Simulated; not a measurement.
# Collinear magnetic orders of TiClO, part 2 of 2

A self-consistent run ends on one state, which hangs on the start. Several orders of TiClO are therefore started and their energies compared.

Plane-wave spin-polarised DFT; first run at r²SCAN with U = 1.5 eV on Ti d; each input names its own settings.

So far, largest site moment (μB): step 2 (order 1, typed as ferro ++) 0.690; step 6 (order 5, typed as antiferro q=(1/2,0,0) +−+−) 0.662; step 7 (start 6: antiferro q=(1/2,1/2,0) +−+−) 0.662; step 8 (start 7: ferro ++) 0.690; step 9 (start 8: antiferro +−) 0.686.

The database entry behind the starting cell differs from later determinations by our own check (old inner coordinates), so it need not match the best structure at ambient conditions.

In doubt: couplings from runs with rigid moments are approximate, which bears on exchange couplings and what follows from them.

### Step 10. Order 9, typed as antiferro q=(0,1/2,0) +−+−

An open shell under U can end in several orbital states, so this order is run again from the occupation matrices of the lowest run so far.

Input file input.yaml:

```yaml
crystal:
  lattice:
    - [3.38, 0.0, 0.0]
    - [0.0, 7.58, 0.0]
    - [0.0, 0.0, 8.03]
  atoms:
    - { symbol: Ti, position: [0.0, 0.25, 0.122], spin: 1.0 }
    - { symbol: Ti, position: [0.0, 0.75, 0.122], spin: -1.0 }
    - { symbol: Ti, position: [0.5, 0.0, 0.878], spin: 1.0 }
    - { symbol: Ti, position: [0.5, 0.5, 0.878], spin: -1.0 }
    - { symbol: Cl, position: [0.5, 0.25, 0.32] }
    - { symbol: Cl, position: [0.5, 0.75, 0.32] }
    - { symbol: Cl, position: [0.0, 0.0, 0.68] }
    - { symbol: Cl, position: [0.0, 0.5, 0.68] }
    - { symbol: O, position: [0.5, 0.25, 0.935] }
    - { symbol: O, position: [0.5, 0.75, 0.935] }
    - { symbol: O, position: [0.0, 0.0, 0.065] }
    - { symbol: O, position: [0.0, 0.5, 0.065] }
magnetization:
  spin_polarized: true
kpoints:
  mp_grid: { grid: [10, 4, 4] }
hamiltonian:
  xc: r2scan
  hubbard:
    occupation_matrices:
      a0_more:
        matrix:
          - [0.8303, -0.0019, 0.0, -0.2896, 0.0001]
          - [-0.0019, 0.1963, 0.0, 0.0007, 0.0]
          - [0.0, 0.0, 0.1317, 0.0, -0.0007]
          - [-0.2896, 0.0007, 0.0, 0.3994, -0.0001]
          - [0.0001, 0.0, -0.0007, -0.0001, 0.1216]
      a0_less:
        matrix:
          - [0.1032, 0.0001, 0.0, 0.0683, 0.0]
          - [0.0001, 0.1973, 0.0, 0.0003, 0.0]
          - [0.0, 0.0, 0.118, 0.0, 0.0004]
          - [0.0683, 0.0003, 0.0, 0.1939, 0.0]
          - [0.0, 0.0, 0.0004, 0.0, 0.107]
      a1_more:
        matrix:
          - [0.8303, -0.0019, 0.0, -0.2896, 0.0001]
          - [-0.0019, 0.1963, 0.0, 0.0007, 0.0]
          - [0.0, 0.0, 0.1317, 0.0, -0.0007]
          - [-0.2896, 0.0007, 0.0, 0.3994, -0.0001]
          - [0.0001, 0.0, -0.0007, -0.0001, 0.1216]
      a1_less:
        matrix:
          - [0.1032, 0.0001, 0.0, 0.0683, 0.0]
          - [0.0001, 0.1973, 0.0, 0.0003, 0.0]
          - [0.0, 0.0, 0.118, 0.0, 0.0004]
          - [0.0683, 0.0003, 0.0, 0.1939, 0.0]
          - [0.0, 0.0, 0.0004, 0.0, 0.107]
    sites:
      - { site: 0, l: d, u_eff: 1.5, starting_ns: [{ spin: up, occupation_matrix: a0_more }, { spin: down, occupation_matrix: a0_less }] }
      - { site: 1, l: d, u_eff: 1.5, starting_ns: [{ spin: up, occupation_matrix: a0_less }, { spin: down, occupation_matrix: a0_more }] }
      - { site: 2, l: d, u_eff: 1.5, starting_ns: [{ spin: up, occupation_matrix: a1_more }, { spin: down, occupation_matrix: a1_less }] }
      - { site: 3, l: d, u_eff: 1.5, starting_ns: [{ spin: up, occupation_matrix: a1_less }, { spin: down, occupation_matrix: a1_more }] }
    projectors: ortho-atomic
scf:
  occupations: { method: fermi_dirac, width: 0.02 }
  lower_state_search: "off"
checkpoint:
  write: ground.run
  compress: false
  write_wavefunctions: false
  write_every: 100000
```

Launch:

```sh
dft run input.yaml --threads 4 --pin off --max-ram 8192MiB --backend cpu --events-out ev --progress --plain --runs-dir out
```

Run time: 84 s. Hardware: 4 threads of Arm Neoverse V1, shared host; peak memory 2.7 GiB.

The run ends antiferromagnetic, with moments up to 0.688 μB, 0.260 meV an atom above the first run in free energy.

It ends on the same state as the earlier run of this order.

### Step 11. Energies of the orders

Lowest of the starts tried; no proof of the ground state. Ranking, by row:

```
                 typed order        final state  order kept  energy over the lowest (meV an atom)  energy (meV a magnetic atom)  largest moment (μB)  net moment (μB a cell)  atoms
  antiferro q=(1/2,0,0) +-+-  antiferromagnetic         yes                                     0                             0                0.662                       0     12
antiferro q=(1/2,1/2,0) +-+-  antiferromagnetic         yes                                 0.178                         0.533                0.662                       0     12
                    ferro ++      ferromagnetic         yes                                 8.076                         24.23                 0.69                       2      6
                antiferro +-  antiferromagnetic         yes                                 8.207                         24.62                0.686                       0      6
  antiferro q=(0,1/2,0) +-+-  antiferromagnetic         yes                                 8.336                         25.01                0.688                       0     12
```

### Step 12. Against a Heisenberg model

Couplings from a run on the lowest state (rigid moments), the nearest shells, then any above a tenth of the largest J:

```
 pair  distance (Å)  mean J (meV)  range within the shell (meV)
Ti–Ti          3.21      -0.00169                             0
Ti–Ti          3.38         -6.16                             0
Ti–Ti          3.79        0.0292                             0
Ti–Ti          5.08      -0.00512                             0
Ti–Ti          5.76        0.0307                        0.0070
Ti–Ti          6.25        0.0178                             0
Ti–Ti          6.58       0.00406                             0
Ti–Ti          6.76       -0.0147                             0
```

With E = −Σ J e·e over ordered pairs, summed pair by pair out to 10.50 Å, the orders cost (meV a magnetic atom):

```
                 typed order  self-consistent  from the couplings
  antiferro q=(1/2,0,0) +-+-              0.0                 0.0
antiferro q=(1/2,1/2,0) +-+-              0.5                 0.2
                    ferro ++             24.2                24.5
                antiferro +-             24.6                24.9
  antiferro q=(0,1/2,0) +-+-             25.0                24.8
```

### Step 13. What came out

| Quantity | Value |
| --- | --- |
| lowest state found | antiferromagnetic (typed antiferro q=(1/2,0,0) +−+−) |
| largest site moment in that state | 0.662 μB |
| net moment a cell in that state | 0 μB |
| next state | antiferromagnetic, 0.533 meV a magnetic atom higher |

Of the runs that finished, the antiferromagnetic state from the start «antiferro q=(1/2,0,0) +−+−» lies lowest, with moments up to 0.662 μB, 0.53 meV a magnetic atom below the next, another antiferromagnetic state. The two lowest states lie so close that the mesh, the functional or spin–orbit coupling could swap them. The moments on Ti change by no more than 5 % between the orders, so they keep their size. The couplings rank the orders otherwise than the self-consistent runs; why was not tested.

To bear in mind: The k meshes of the cells are not all equivalent, which blurs small differences. Only 5 distinct end states were reached, which is no proof of the ground state: further patterns and wavevectors are not in the ranking. The cell is a database entry; whether it is the phase that this substance takes at low temperature was not checked, so the results belong to this structure alone. The program's own search for lower states was off in the run that this rests on.

[Logs and program files are shortened in this print: banners, set-up blocks, solver, clock and traceback lines can be left out without a mark of their own.]

[Logs are printed without paths, hosts, clocks, repeated set-up lines and the standing remarks that a program may print on its own settings, such as how far it seeks lower states.]

[Hosts, paths, dates, database ids (printed as entryN), source tags and the programs' standing remarks are cut or masked in the printed files.]

[Where a cell is said to come from a database of computed structures, the database is the Materials Project.]
